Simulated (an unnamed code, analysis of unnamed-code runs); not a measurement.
# A hop of O in TaAlO4 (C2/m), charge +1, part 2 of 4

How high is the barrier when O changes place in TaAlO4 (C2/m)? The case: V_O hop (2.5 Å), charge +1, in a cell of 48 host atoms with 1 O taken out.

unnamed code; plane-wave PAW DFT, LDA; nudged elastic band between two relaxed defect structures at fixed charge in a uniform background.

So far: Set-up; Relaxation of the start point, charge +1.

### 3. Relaxation of the end point, charge +1

Level of this step: plane-wave PAW DFT, LDA; relaxation of all atoms of a defect supercell at fixed charge in a uniform background (unnamed code).

The end point is relaxed in the same cell and settings, so that the two energies compare.

Input file qp1_M1.end/input.yaml:

```yaml
crystal:
  lattice:
    - [-1.95138911, 3.74990733, 6.0985647]
    - [10.10038375, 0.0, 6.1005977]
    - [12.05177286, 3.74990733, 0.00203299]
  atoms:
    - { symbol: Ta, position: [0.06302152, 0.16895866, 0.43697848] }
    - { symbol: Ta, position: [0.06302152, 0.16895866, 0.93697848] }
    - { symbol: Ta, position: [0.56302152, 0.66895866, 0.43697848] }
[... 2 atom lines left out ...]
    - { symbol: Ta, position: [0.43697848, 0.33104134, 0.56302152] }
[... 3 atom lines left out ...]
    - { symbol: Al, position: [0.31007227, 0.51089678, 0.68992773] }
[... 4 atom lines left out ...]
    - { symbol: Al, position: [0.68992773, 0.48910322, 0.31007227] }
[... 1 atom line left out ...]
    - { symbol: O, position: [0.27995597, 0.92200693, 0.22004403] }
[... 2 atom lines left out ...]
    - { symbol: O, position: [0.77995597, 0.42200693, 0.72004403] }
    - { symbol: O, position: [0.22004403, 0.57799307, 0.27995597] }
[... 2 atom lines left out ...]
    - { symbol: O, position: [0.72004403, 0.07799307, 0.77995597] }
[... 5 atom lines left out ...]
    - { symbol: O, position: [0.403509, 0.461323, 0.596491] }
[... 2 atom lines left out ...]
    - { symbol: O, position: [0.30752488, 0.16616639, 0.69247512] }
[... 8 atom lines left out ...]
    - { symbol: O, position: [0.56023121, 0.29760417, 0.43976879] }
[... 2 atom lines left out ...]
    - { symbol: O, position: [0.43976879, 0.70239583, 0.56023121] }
[... 1 atom line left out ...]
    - { symbol: O, position: [0.93976879, 0.20239583, 0.56023121] }
total_charge: 1
basis:
  ecutwfc: 420
  xc_grid: 2
hamiltonian:
  xc: lda
kpoints:
  mp_grid: { grid: [1, 1, 1] }
magnetization:
  spin_polarized: true
  initial_magnetization: 1
  spin_locking: { lock_magnetization: hard }
scf:
  occupations: { method: fixed }
  max_iter: 60
output:
  forces: true
relax:
  f_tol: 0.02
  max_steps: 70
  random_displacement: { amplitude: 0.03, seed: 3759 }
```

Run with:

```sh
$ dft run input.yaml --threads 4 --pin off --max-ram 7536MiB --backend cpu --events-out ev --progress --plain --runs-dir out
```

Numbers of over 12 decimals in the logs are rounded to 6 here.

Output:

```text
[...]
Crystal: 47 atoms, lattice volume = 551.255 Å³
Basis set: ecut = 420 eV, 10815 PW (Γ), exchange–correlation on 100×160×180 points (8 copies of the dense FFT grid, shifted against one another)
Bands: 204, of which v1, the nominal top of the filled ones, is band 157 counted from 1 (156 counted from 0)
Symmetry: 1 space group operations
k-points: 1
[...]
Starting moments: Σ|m| = 1 μB on 47 of 47 sites
[...]
SCF iter   1: F=—  HF=-98859.704343 eV  |F-HF|=—  |Δ(HF+E_count)|=         —  Δρ=4.01e-2 (↑3.89e-2 ↓4.01e-2)  dr2=3.74e1  dr2_m=1.04e-1  M=1.000 μB ∫|m|=1.050 μB  β_m=0.30  ethr=3.10e-3  ⟨swp⟩=5.0  Hψ=1218  notcnv=0  defer=90
[...]
F+E_penalty+E_count = -98847.65460833 eV   max|allowed force component| = 1.983e-2 eV/Å
  atoms:
    - { symbol: Ta, position: [0.067118, 0.164795, 0.439015] }
    - { symbol: Ta, position: [0.064743, 0.167892, 0.935801] }
    - { symbol: Ta, position: [0.562089, 0.672050, 0.438471] }
[...]
- { symbol: Ta, position: [0.431116, 0.324427, 0.569257] }
[...]
- { symbol: Al, position: [0.310351, 0.510050, 0.690115] }
[...]
- { symbol: Al, position: [0.696474, 0.483742, 0.303917] }
    [... 1 atom left out ...]
    - { symbol: O, position: [0.282882, 0.920377, 0.218944] }
[...]
- { symbol: O, position: [0.781586, 0.421814, 0.717560] }
    - { symbol: O, position: [0.218361, 0.578703, 0.283417] }
    [... 2 atoms left out ...]
    - { symbol: O, position: [0.717055, 0.080105, 0.781999] }
    [... 5 atoms left out ...]
    - { symbol: O, position: [0.410119, 0.465486, 0.590418] }
    [... 14 atoms left out ...]
    - { symbol: O, position: [0.440823, 0.702279, 0.559708] }
    [... 2 atoms left out ...]
[key lines of the parts left out:]
SCF converged after 7 iterations
Magnetization: 1.0000 μB (157.0000 up, 156.0000 down)
Free energy (F): -98847.654608 eV
Fermi energy:    8.741679 (↑ 8.741679, ↓ 6.469741) eV
```

Run time: 30 s. Hardware: 4 threads of Arm Neoverse V2, shared host; peak memory 0.92 GiB; 1.9 min of CPU time.

Relaxation path:

```tsv
step	energy less that of the first step (eV)	largest force component (eV/Å)
1	0.0000	3.7769
2	-0.9048	0.7605
3	-0.8621	1.5156
4	-1.0703	0.1988
5	-1.0860	0.0442
6	-1.0866	0.0198
```

Relaxation step 3 was tried and not accepted.

The atoms that moved most (Å, from the sites as typed, ahead of the random displacement, the mean shift of all atoms taken out):

```tsv
atom	dx	dy	dz	length
Al15	-0.143	0.000	0.010	0.144
O34	0.111	0.000	-0.049	0.121
O42	0.078	0.000	0.078	0.110
O30	-0.046	0.000	0.069	0.083
Ta6	0.018	0.000	-0.073	0.075
O19	-0.055	0.000	0.044	0.070
O33	0.050	0.000	-0.046	0.068
O39	0.030	-0.055	0.010	0.064
```

Neighbours of O30 at the end:

```tsv
atom	distance (Å)
Ta6	1.870
Al10	1.877
Ta3	2.187
O45	2.552
O37	2.700
O17	2.761
O20	2.762
O43	2.895
O40	2.896
O24	2.913
O21	2.914
O33	2.938
```

Numbers from this step:

| Quantity | Value |
| --- | --- |
| free energy | -98847.6546 eV |
| total moment | 1 μB |
| integral of the absolute spin density | 1.055 μB |
| spin contamination | 0.001351 |
| largest move from the ideal geometry of this structure, a common shift of the far atoms taken out | 0.1480 Å |

The relaxation gained 1.087 eV and ended with a largest force component of 0.020 eV/Å. The end lies within 1 meV of the start.

(Part 2 of 4 ends here.)

[Logs are printed without paths, hosts, clocks, repeated set-up lines and the standing remarks that a program may print on its own settings, such as how far it seeks lower states.]

[Hosts, paths, dates, database ids (printed as entryN), source tags and the programs' standing remarks are cut or masked in the printed files.]
